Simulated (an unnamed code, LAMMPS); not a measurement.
# Site preference of a vacancy of Ga in Ga2O3 with crystalline order left by the classical run (95 atoms)

Aim: make a vacancy of Ga at several sites of Ga2O3 with crystalline order left by the classical run (95 atoms), relax each, and compare their energies.

Calculated with the unnamed code; Kohn-Sham DFT, PBE, PAW (set soft_2), plane waves.

**1. Set-up**

The cell holds 95 atoms: 38 Ga and 57 O. Its edges and angles: a = 10.264 Å, b = 10.264 Å, c = 10.264 Å, α = 90.0°, β = 90.0°, γ = 90.0°. 95 atoms (38 Fe, 57 O) placed at random at 4.7 g/cm³, melted at 5000 K for 10 ps at fixed volume with the Morse and Coulomb pair potential with partial charges (Pedone, Malavasi, Menziani, Cormack and Segre, J. Phys. Chem. B 110, 11780 (2006)). Quenched from 5000 K to 300 K at 50 K/ps and fixed volume, held 5 ps, then minimised at fixed cell. Then Fe was replaced by Ga and the cell scaled by 1.003 (the potential has no terms for the new elements, so the cell is a start for a DFT relaxation).

Limits known from the start: The quench rate of 50 K/ps is orders of magnitude faster than experiment, which tends to freeze in extra defects. The network of bonds at the start is that of the classical potential that made the cell, and needn't be the one that DFT or experiment would give. The Brillouin zone is sampled at Γ only, in a cell whose shortest periodic width is 10 Å.

**2. Single point at the start**

The forces at the start show how far the geometry lies from a minimum of this functional.

The input, input.yaml:

```yaml
crystal:
  lattice:
    - [10.2635, 0.0, 0.0]
    - [0.0, 10.2635, 0.0]
    - [0.0, 0.0, 10.2635]
  atoms:
    - { symbol: Ga, position: [0.28034, 0.39565, 0.84853] }
    - { symbol: Ga, position: [0.53768, 0.79851, 0.14318] }
    - { symbol: Ga, position: [0.91777, 0.98331, 0.80888] }
    - { symbol: Ga, position: [0.96598, 0.26929, 0.76343] }
    - { symbol: Ga, position: [0.83125, 0.9205, 0.1306] }
    - { symbol: Ga, position: [0.07416, 0.48434, 0.01661] }
    - { symbol: Ga, position: [0.50064, 0.36792, 0.38835] }
    - { symbol: Ga, position: [0.87442, 0.35031, 0.35787] }
    - { symbol: Ga, position: [0.14674, 0.55275, 0.38263] }
    - { symbol: Ga, position: [0.69227, 0.46038, 0.61247] }
    - { symbol: Ga, position: [0.05824, 0.734, 0.10068] }
    - { symbol: Ga, position: [0.19362, 0.07124, 0.73459] }
    - { symbol: Ga, position: [0.19601, 0.30612, 0.50345] }
    - { symbol: Ga, position: [0.28167, 0.82446, 0.31226] }
    - { symbol: Ga, position: [0.35173, 0.59753, 0.61211] }
    - { symbol: Ga, position: [0.48056, 0.18516, 0.67072] }
    - { symbol: Ga, position: [0.38303, 0.10117, 0.41289] }
    - { symbol: Ga, position: [0.73336, 0.4869, 0.14448] }
    - { symbol: Ga, position: [0.1367, 0.00583, 0.03263] }
    - { symbol: Ga, position: [0.35775, 0.55202, 0.16115] }
    - { symbol: Ga, position: [0.66696, 0.31904, 0.89717] }
    - { symbol: Ga, position: [0.22974, 0.28407, 0.18986] }
    - { symbol: Ga, position: [0.76254, 0.16211, 0.54395] }
    - { symbol: Ga, position: [0.01957, 0.52697, 0.65479] }
    - { symbol: Ga, position: [0.91288, 0.20468, 0.05709] }
    - { symbol: Ga, position: [0.85538, 0.69754, 0.36887] }
    - { symbol: Ga, position: [0.7598, 0.74745, 0.63494] }
    - { symbol: Ga, position: [0.84554, 0.70402, 0.89631] }
    - { symbol: Ga, position: [0.54688, 0.61402, 0.88023] }
    - { symbol: Ga, position: [0.12361, 0.80678, 0.57033] }
    - { symbol: Ga, position: [0.63517, 0.9338, 0.90066] }
    - { symbol: Ga, position: [0.44477, 0.89, 0.67024] }
    - { symbol: Ga, position: [0.03991, 0.05828, 0.34916] }
    - { symbol: Ga, position: [0.63252, 0.92358, 0.40533] }
    - { symbol: Ga, position: [0.40531, 0.09826, 0.95574] }
    - { symbol: Ga, position: [0.30334, 0.76326, 0.89327] }
    - { symbol: Ga, position: [0.56004, 0.64514, 0.39608] }
    - { symbol: Ga, position: [0.61746, 0.15289, 0.16354] }
    - { symbol: O, position: [0.01394, 0.65841, 0.48732] }
    - { symbol: O, position: [0.66319, 0.75906, 0.28857] }
    - { symbol: O, position: [0.54235, 0.79348, 0.54232] }
    - { symbol: O, position: [0.84871, 0.30856, 0.91332] }
    - { symbol: O, position: [0.56845, 0.4935, 0.256] }
    - { symbol: O, position: [0.63941, 0.48628, 0.98493] }
    - { symbol: O, position: [0.80087, 0.8677, 0.49246] }
    - { symbol: O, position: [0.84267, 0.1279, 0.70513] }
    - { symbol: O, position: [0.52717, 0.04305, 0.78798] }
    - { symbol: O, position: [0.4338, 0.94205, 0.33894] }
    - { symbol: O, position: [0.13946, 0.91426, 0.4114] }
    - { symbol: O, position: [0.2634, 0.6888, 0.45682] }
    - { symbol: O, position: [0.33453, 0.02498, 0.60215] }
    - { symbol: O, position: [0.97019, 0.86244, 0.97245] }
    - { symbol: O, position: [0.9918, 0.0584, 0.16231] }
    - { symbol: O, position: [0.48403, 0.21033, 0.283] }
    - { symbol: O, position: [0.76958, 0.28614, 0.17311] }
    - { symbol: O, position: [0.14974, 0.60217, 0.20459] }
    - { symbol: O, position: [0.30538, 0.42463, 0.31444] }
    - { symbol: O, position: [0.70381, 0.01047, 0.24676] }
    - { symbol: O, position: [0.77738, 0.04926, 0.99011] }
    - { symbol: O, position: [0.73673, 0.61243, 0.50156] }
    - { symbol: O, position: [0.43036, 0.67396, 0.02414] }
    - { symbol: O, position: [0.49382, 0.51827, 0.51825] }
    - { symbol: O, position: [0.7028, 0.78109, 0.02042] }
    - { symbol: O, position: [0.39771, 0.52864, 0.78961] }
    - { symbol: O, position: [0.61166, 0.31577, 0.71951] }
    - { symbol: O, position: [0.88264, 0.40141, 0.64055] }
    - { symbol: O, position: [0.94044, 0.6705, 0.73688] }
    - { symbol: O, position: [0.55032, 0.21859, 0.9988] }
    - { symbol: O, position: [0.27043, 0.95844, 0.8841] }
    - { symbol: O, position: [0.91511, 0.5886, 0.02517] }
    - { symbol: O, position: [0.04324, 0.11698, 0.89376] }
    - { symbol: O, position: [0.84872, 0.52259, 0.28299] }
    - { symbol: O, position: [0.41801, 0.69905, 0.26455] }
    - { symbol: O, position: [0.0488, 0.32656, 0.1224] }
    - { symbol: O, position: [0.16293, 0.65594, 0.95068] }
    - { symbol: O, position: [0.20265, 0.8612, 0.13879] }
    - { symbol: O, position: [0.28068, 0.76058, 0.69517] }
    - { symbol: O, position: [0.90169, 0.1643, 0.41574] }
    [... 11 atom lines left out ...]
    - { symbol: O, position: [0.93144, 0.79665, 0.22875] }
    - { symbol: O, position: [0.59325, 0.07798, 0.52321] }
    - { symbol: O, position: [0.68738, 0.60351, 0.75465] }
    - { symbol: O, position: [0.28479, 0.41891, 0.04142] }
    - { symbol: O, position: [0.69393, 0.3306, 0.45876] }
    - { symbol: O, position: [0.26573, 0.13863, 0.07912] }
kpoints:
  mp_grid: { grid: [1, 1, 1] }
hamiltonian:
  xc: pbe
scf:
  occupations: { method: fixed }
output:
  forces: true
```

The run is started by

```bash
$ dft run input.yaml --threads 4 --pin off --max-ram 8192MiB --backend cpu --events-out ev --progress --plain --runs-dir out
```

Numbers of over 12 decimals in the logs are rounded to 6 here.

What it wrote:

```text
[...]
Pseudopotentials: kind: paw
Pseudopotential: Ga, paw, valence charge 13, recommended cutoff 420 eV (normal), Ga.paw
Pseudopotential: O, paw, valence charge 6, recommended cutoff 420 eV (normal), O.paw
[... 5 lines on functional and potentials left out ...]
Crystal: 95 atoms, lattice volume = 1081.151 Å³
Basis set: ecut = 420 eV, 21247 PW (Γ), exchange–correlation on 144×144×144 points (8 copies of the dense FFT grid, shifted against one another)
Bands: 513, of which v1, the nominal top of the filled ones, is band 418 counted from 1 (417 counted from 0)
Symmetry: 1 space group operations
Space group: P1 (ITA 1), of the structure as read, at distance tolerance 1.0e-4 Å
k-points: 1
[... 5 lines on functional and potentials left out ...]
Initial density: superposition of atomic densities (neutral atoms: chi_scale 0, normalization atom), corrected by the library's trained network
Initial wavefunctions: pseudopotential atomic-orbital guess
[...]
SCF iter   1: F=—  HF=-176115.381568 eV  |F-HF|=—  |Δ(HF+E_count)|=         —  Δρ=2.55e-3  dr2=8.26e-2  ethr=1.77e-3  ⟨swp⟩=5.0  Hψ=1419  notcnv=0  defer=92
preconditioner: auto → Resta (q_TF=auto, 2.614 Å⁻¹)  ε∞=4.8  [insulator: Δε(μ)=0.904 eV  Ē_g=16.809 eV  n_scr=340 (ndim 8)  ℏωp=32.7 eV  f_vac=0.044  ε∞_Penn≈4.8]
[...]
SCF iter   9: F=—  HF=-176115.372955 eV  |F-HF|=—  |Δ(HF+E_count)|=   2.62e-7  Δρ=3.84e-6  dr2=1.47e-7  ethr=1.20e-11  ⟨swp⟩=4.0  Hψ=1702  notcnv=0
SCF iter  10: F=-176115.372955 eV  HF=-176115.372955 eV  |F-HF|=8.15e-9  |Δ(HF+E_count)|=   9.49e-9  Δρ=1.05e-6  dr2=1.17e-8  ethr=1.20e-11  ⟨swp⟩=4.0  Hψ=1701  notcnv=0
SCF 1 converged in 10 iterations: F = -176115.372955 eV  dr2 = 1.17e-8
[...]
SCF converged after 10 iterations
Free energy (F): -176115.372955 eV
Harris-Foulkes:  -176115.372955 eV  (|F-HF|=8.15e-9)
Internal energy: -176115.372955 eV  (E = F + TS)
E sigma→0 (E₀):  -176115.372955 eV
Fermi energy:    7.476838 eV
--- Per-component energies (eV) ---
[...]
Σ components = -176115.372955   (vs F -176115.372955, Δ=0.00e0)
--- Forces (eV/Å), atoms counted from 1 ---
  atom   1  Ga     0.13105235     0.00479455     0.35621768
  atom   2  Ga     0.25296997    -0.14988112    -0.67047269
  atom   3  Ga     0.35286161     0.09572315     0.09062796
  atom   4  Ga    -0.50469476    -0.00082753    -0.39059690
[...]
atom  95  O      0.22516400    -0.13909284    -0.11459552
  max |Σ_I F_I| component: 2.04e-5 eV/Å
```

Wall time 19 s (4 threads of Arm Neoverse V1, shared host); peak memory 1.7 GiB.

The r.m.s. force at the start is 0.31 eV/Å.

**3. Relaxation**

The atoms are relaxed in the fixed cell, aiming at the force tolerance of the input.

The input, input.yaml:

```yaml
crystal:
  lattice:
    - [10.2635, 0.0, 0.0]
    - [0.0, 10.2635, 0.0]
    - [0.0, 0.0, 10.2635]
  atoms:
    [... the 95 atom lines of step 2 ...]
kpoints:
  mp_grid: { grid: [1, 1, 1] }
hamiltonian:
  xc: pbe
scf:
  occupations: { method: fixed }
output:
  forces: true
relax:
  f_tol: 0.05
  max_steps: 120
```

What it wrote:

```text
[...]
Crystal: 95 atoms, lattice volume = 1081.151 Å³
Basis set: ecut = 420 eV, 21247 PW (Γ), exchange–correlation on 144×144×144 points (8 copies of the dense FFT grid, shifted against one another)
Bands: 513, of which v1, the nominal top of the filled ones, is band 418 counted from 1 (417 counted from 0)
Symmetry: 1 space group operations
[...]
k-points: 1
[...]
SCF iter   1: F=—  HF=-176115.381568 eV  |F-HF|=—  |Δ(HF+E_count)|=         —  Δρ=2.55e-3  dr2=8.26e-2  ethr=1.77e-3  ⟨swp⟩=5.0  Hψ=1419  notcnv=0  defer=92
[...]
SCF iter   5: F=—  HF=-176115.372943 eV  |F-HF|=—  |Δ(HF+E_count)|=   4.95e-5  Δρ=1.08e-4  dr2=1.11e-4  ethr=4.02e-8  ⟨swp⟩=2.0  Hψ=842  notcnv=0  defer=93
SCF iter   6: F=-176115.372951 eV  HF=-176115.372951 eV  |F-HF|=2.35e-7  |Δ(HF+E_count)|=   8.18e-6  Δρ=2.81e-5  dr2=8.85e-6  ethr=7.48e-9  ⟨swp⟩=2.0  Hψ=1380  notcnv=0
SCF 1 converged in 6 iterations: F = -176115.372951 eV  dr2 = 8.85e-6
[...]
relax step   1: F+E_penalty+E_count = -176115.37295099 eV  Δ(F+E_penalty+E_count) = +0.000e0 eV  max|allowed force component| = 9.323e-1 eV/Å  Δτ_max = 0.0000 Å  (6 SCF iters, dr2 threshold 6.25e-5 eV, accepted)
[...]
relax step   2: F+E_penalty+E_count = -176116.56696598 eV  Δ(F+E_penalty+E_count) = -1.194e0 eV  max|allowed force component| = 6.290e-1 eV/Å  Δτ_max = 0.1184 Å  (7 SCF iters, dr2 threshold 5.43e-5 eV, accepted)
[...]
relax step   3: F+E_penalty+E_count = -176117.51867155 eV  Δ(F+E_penalty+E_count) = -9.517e-1 eV  max|allowed force component| = 4.943e-1 eV/Å  Δτ_max = 0.1172 Å  (8 SCF iters, dr2 threshold 2.47e-5 eV, accepted)
relax step   4: F+E_penalty+E_count = -176118.15193372 eV  Δ(F+E_penalty+E_count) = -6.333e-1 eV  max|allowed force component| = 5.934e-1 eV/Å  Δτ_max = 0.2000 Å  (7 SCF iters, dr2 threshold 1.00e-4 eV, accepted)
relax step   5: F+E_penalty+E_count = -176118.63032898 eV  Δ(F+E_penalty+E_count) = -4.784e-1 eV  max|allowed force component| = 1.225e-1 eV/Å  Δτ_max = 0.2000 Å  (7 SCF iters, dr2 threshold 1.00e-4 eV, accepted)
relax step   6: F+E_penalty+E_count = -176118.75940311 eV  Δ(F+E_penalty+E_count) = -1.291e-1 eV  max|allowed force component| = 1.792e-1 eV/Å  Δτ_max = 0.2000 Å  (11 SCF iters, accepted)
relax step   7: F+E_penalty+E_count = -176118.85334460 eV  Δ(F+E_penalty+E_count) = -9.394e-2 eV  max|allowed force component| = 8.522e-2 eV/Å  Δτ_max = 0.2000 Å  (10 SCF iters, accepted)
relax step   8: F+E_penalty+E_count = -176118.84890248 eV  Δ(F+E_penalty+E_count) = +4.442e-3 eV  max|allowed force component| = 7.308e-1 eV/Å  Δτ_max = 0.1929 Å  (11 SCF iters, rejected (line search))
relax step   9: F+E_penalty+E_count = -176118.89871689 eV  Δ(F+E_penalty+E_count) = -4.537e-2 eV  max|allowed force component| = 1.079e-1 eV/Å  Δτ_max = 0.0964 Å  (9 SCF iters, accepted)
relax step  10: F+E_penalty+E_count = -176118.93952421 eV  Δ(F+E_penalty+E_count) = -4.081e-2 eV  max|allowed force component| = 1.528e-1 eV/Å  Δτ_max = 0.0974 Å  (7 SCF iters, dr2 threshold 2.63e-6 eV, accepted)
relax step  11: F+E_penalty+E_count = -176118.93038237 eV  Δ(F+E_penalty+E_count) = +9.142e-3 eV  max|allowed force component| = 5.972e-1 eV/Å  Δτ_max = 0.1462 Å  (7 SCF iters, dr2 threshold 2.33e-5 eV, rejected (line search))
relax step  12: F+E_penalty+E_count = -176118.98073913 eV  Δ(F+E_penalty+E_count) = -4.121e-2 eV  max|allowed force component| = 1.211e-1 eV/Å  Δτ_max = 0.0731 Å  (9 SCF iters, accepted)
relax step  13: F+E_penalty+E_count = -176119.01452020 eV  Δ(F+E_penalty+E_count) = -3.378e-2 eV  max|allowed force component| = 1.008e-1 eV/Å  Δτ_max = 0.0745 Å  (6 SCF iters, dr2 threshold 9.21e-6 eV, accepted)
relax step  14: F+E_penalty+E_count = -176119.06707773 eV  Δ(F+E_penalty+E_count) = -5.256e-2 eV  max|allowed force component| = 1.478e-1 eV/Å  Δτ_max = 0.1125 Å  (7 SCF iters, dr2 threshold 6.38e-6 eV, accepted)
relax step  15: F+E_penalty+E_count = -176119.13438886 eV  Δ(F+E_penalty+E_count) = -6.731e-2 eV  max|allowed force component| = 1.525e-1 eV/Å  Δτ_max = 0.1643 Å  (7 SCF iters, dr2 threshold 1.51e-5 eV, accepted)
relax step  16: F+E_penalty+E_count = -176119.21614851 eV  Δ(F+E_penalty+E_count) = -8.176e-2 eV  max|allowed force component| = 7.502e-2 eV/Å  Δτ_max = 0.2000 Å  (7 SCF iters, dr2 threshold 2.32e-5 eV, accepted)
relax step  17: F+E_penalty+E_count = -176119.24287842 eV  Δ(F+E_penalty+E_count) = -2.673e-2 eV  max|allowed force component| = 1.159e-1 eV/Å  Δτ_max = 0.2000 Å  (11 SCF iters, accepted)
relax step  18: F+E_penalty+E_count = -176119.24184236 eV  Δ(F+E_penalty+E_count) = +1.036e-3 eV  max|allowed force component| = 1.672e-1 eV/Å  Δτ_max = 0.0447 Å  (7 SCF iters, dr2 threshold 3.25e-6 eV, rejected (line search))
[...]
relax step  19: F+E_penalty+E_count = -176119.25578522 eV  Δ(F+E_penalty+E_count) = -1.291e-2 eV  max|allowed force component| = 4.836e-2 eV/Å  Δτ_max = 0.0223 Å  (8 SCF iters, accepted)
SCF converged after 8 iterations
Free energy (F): -176119.255785 eV
[...]
Internal energy: -176119.255785 eV  (E = F + TS)
E sigma→0 (E₀):  -176119.255785 eV
Fermi energy:    7.229349 eV
[...]
Σ components = -176119.255785   (vs F -176119.255785, Δ=0.00e0)
--- Forces (eV/Å), atoms counted from 1 ---
  atom   1  Ga    -0.00664419     0.00948024     0.00872641
  atom   2  Ga     0.00511857    -0.00854322    -0.02053519
  atom   3  Ga    -0.03052555    -0.02369979    -0.00266969
  atom   4  Ga     0.00231313     0.00148808     0.00350392
[...]
atom  95  O     -0.00717733     0.01200942     0.00643777
  max |Σ_I F_I| component: 1.07e-4 eV/Å
--- Relaxed structure (19 steps of the walk, 16 accepted, 0 SCFs on fresh bases) ---
  F+E_penalty+E_count = -176119.25578522 eV   max|allowed force component| = 4.836e-2 eV/Å
  atoms:
    - { symbol: Ga, position: [0.303843, 0.398002, 0.866743] }
    - { symbol: Ga, position: [0.533865, 0.789692, 0.134272] }
    - { symbol: Ga, position: [0.926645, 0.974509, 0.802326] }
    - { symbol: Ga, position: [0.969116, 0.249296, 0.768858] }
[...]
- { symbol: O, position: [0.270640, 0.147495, 0.078263] }
```

Elapsed: 4.9 min, on 4 threads; peak memory 1.7 GiB.

The relaxation converged after 19 steps, 3.88 eV below its start, with a largest force component of 0.048 eV/Å.

**4. Single point at the relaxed geometry**

The electronic structure is read at the final geometry, in a run of its own.

The input, input.yaml:

```yaml
crystal:
  lattice:
    - [10.2635, 0.0, 0.0]
    - [0.0, 10.2635, 0.0]
    - [0.0, 0.0, 10.2635]
  atoms:
    - { symbol: Ga, position: [0.30384, 0.398, 0.86674] }
    - { symbol: Ga, position: [0.53386, 0.78969, 0.13427] }
    - { symbol: Ga, position: [0.92665, 0.97451, 0.80233] }
    - { symbol: Ga, position: [0.96912, 0.2493, 0.76886] }
    - { symbol: Ga, position: [0.81419, 0.91766, 0.1205] }
    - { symbol: Ga, position: [0.06499, 0.47315, 0.02994] }
    [... 83 atom lines left out ...]
    - { symbol: O, position: [0.91515, 0.79988, 0.213] }
    - { symbol: O, position: [0.61405, 0.07641, 0.52088] }
    - { symbol: O, position: [0.71152, 0.60811, 0.76331] }
    - { symbol: O, position: [0.28596, 0.42554, 0.05213] }
    - { symbol: O, position: [0.74028, 0.32743, 0.48838] }
    - { symbol: O, position: [0.27064, 0.1475, 0.07826] }
kpoints:
  mp_grid: { grid: [1, 1, 1] }
hamiltonian:
  xc: pbe
scf:
  occupations: { method: fixed }
output:
  forces: true
  stress: true
  populations: true
  dos:
    method: { smearing: { sigma: 0.1 } }
    de: 0.1
    projected: { site_lists: { Ga: [Ga], O: [O] } }
  eigenvalues: true
  write_density: true
  write_potential: true
  volumetric_format: npy
```

What it wrote:

```text
[...]
Crystal: 95 atoms, lattice volume = 1081.151 Å³
Basis set: ecut = 420 eV, 21247 PW (Γ), exchange–correlation on 144×144×144 points (8 copies of the dense FFT grid, shifted against one another)
Bands: 513, of which v1, the nominal top of the filled ones, is band 418 counted from 1 (417 counted from 0)
Symmetry: 1 space group operations
[...]
k-points: 1
[...]
SCF iter   1: F=—  HF=-176119.254475 eV  |F-HF|=—  |Δ(HF+E_count)|=         —  Δρ=2.33e-3  dr2=7.10e-2  ethr=1.77e-3  ⟨swp⟩=5.0  Hψ=1507  notcnv=0  defer=90
[...]
SCF iter   9: F=-176119.255785 eV  HF=-176119.255785 eV  |F-HF|=2.77e-8  |Δ(HF+E_count)|=   2.20e-7  Δρ=2.61e-6  dr2=6.51e-8  ethr=1.20e-11  ⟨swp⟩=16.0  Hψ=4054  notcnv=0
SCF 1 converged in 9 iterations: F = -176119.255785 eV  dr2 = 6.51e-8
[...]
SCF converged after 9 iterations
Free energy (F): -176119.255785 eV
[...]
Internal energy: -176119.255785 eV  (E = F + TS)
E sigma→0 (E₀):  -176119.255785 eV
Fermi energy:    7.229157 eV
[...]
--- Forces (eV/Å), atoms counted from 1 ---
  atom   1  Ga    -0.00663622     0.00946043     0.00962878
  atom   2  Ga     0.00610315    -0.00827614    -0.02041341
  atom   3  Ga    -0.03202349    -0.02412443    -0.00306507
  atom   4  Ga     0.00196522     0.00028626     0.00356487
  atom   5  Ga    -0.00967148    -0.02194898    -0.00581728
  atom   6  Ga     0.00660054     0.00354375    -0.00894550
  atom   7  Ga    -0.00858484     0.00954586    -0.00131085
  atom   8  Ga     0.00051482    -0.00230280     0.01287062
  atom   9  Ga    -0.00844338     0.00137612     0.00990751
  atom  10  Ga    -0.00337642     0.01778923     0.02020528
  atom  11  Ga    -0.01026740    -0.00583553    -0.02826758
  atom  12  Ga    -0.00808165    -0.02654659    -0.00543186
  atom  13  Ga     0.01117249     0.00188032     0.00726290
  atom  14  Ga    -0.00899887     0.00390675     0.00921127
[...]
atom  94  O      0.00351894    -0.00189431    -0.01611124
  atom  95  O     -0.00734896     0.01112525     0.00616976
  max |Σ_I F_I| component: 1.90e-5 eV/Å
--- Stress (GPa, compression-positive) ---
       -3.103211       0.569242      -0.689867
        0.569242      -1.304185      -0.213457
       -0.689867      -0.213457      -4.630303
  P = ⅓ Tr σ = -3.0126 GPa (-30.126 kbar)
--- Band table (eV) ---
[...]
--- Löwdin populations: 95 sites ---
  site symbol       q [e]
     0     Ga     11.9372
     1     Ga     11.9776
     2     Ga     11.9772
[...]
94      O      6.6469
  spilling = 0.003135 (of n_electrons = 836.000000)
```

Run time: 29 s. Hardware: 4 threads; peak memory 1.7 GiB.

Numbers from this run:

| Quantity | Value |
| --- | --- |
| free energy | -176119.2558 eV |
| free energy per atom | -1853.8869 eV/atom |
| SCF cycles | 9 |
| pressure | -3.013 GPa |
| r.m.s. force component | 0.01176 eV/Å |
| longest force | 0.04796 eV/Å |
| Fermi energy | 7.229 eV |
| gap (highest filled to lowest empty level) | 1.507 eV |
| spilling of the projection | 0.003135 |

(Continued in part 2 of 4.)

[Logs are printed without paths, hosts, clocks, repeated set-up lines and the standing remarks that a program may print on its own settings, such as how far it seeks lower states.]

[Hosts, paths, dates, database ids (printed as entryN), source tags and the programs' standing remarks are cut or masked in the printed files.]
